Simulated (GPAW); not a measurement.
Planning a run of GPAW 26.7.0 on Bi2S2O (P4/nmm). The input:

```python
import json
import numpy as np
from gpaw.mpi import world
from gpaw import GPAW

calc = GPAW('gs.gpw').fixed_density(kpts={'size': (6, 6, 2), 'gamma': True},
    nbands=274,
    convergence={'bands': 235},
    txt='nscf.txt')
calc.write('full.gpw', mode='all')
res = {}
kpts = calc.get_ibz_k_points()
res['kpts'] = kpts
res['eigenvalues'] = [calc.get_eigenvalues(kpt=k) for k in range(len(kpts))]
res['n_electrons'] = calc.get_number_of_electrons()

if world.rank == 0:
    with open('result.json', 'w') as f:
        json.dump(res, f, default=lambda x: x.tolist())
```

```sh
mpirun -n 4 gpaw python run.py
```

The stored states that it reads are on a 6×6×2 mesh. The structure is tetragonal, space group P4/nmm (No. 129). Conventional cell: a = 3.954 Å, b = 3.954 Å, c = 14.051 Å, α = 90.00°, β = 90.00°, γ = 90.00°. Bi has 5 S at 2.52 to 2.82 Å nearest. Nearest to Bi lie 4 O at 2.34 Å and 4 S at 3.12 Å. Nearest to S lie 4 Bi at 2.82 Å. S has 5 Bi at 2.52 to 3.12 Å nearest. O has 4 Bi at 2.34 Å nearest. Farther neighbours and most contacts between anions are not listed.

Estimate wall time and host memory on 4 MPI ranks of AMD EPYC 9R45, shared host.

It took 2.2 min; on shared hardware allow 65 s to 4.3 min. Peak host memory was 2.2 GiB.

[Paths, hosts, dates, memory and timing lines, banners, echoed tables and standing remarks are left out of the program output.]

[Logs are printed without paths, hosts, clocks, repeated set-up lines and the standing remarks that a program may print on its own settings, such as how far it seeks lower states.]

[Runs of the session that timed out or met a known fault of the program may be left out.]

[Hosts, paths, dates, database ids (printed as entryN), source tags and the programs' standing remarks are cut or masked in the printed files.]
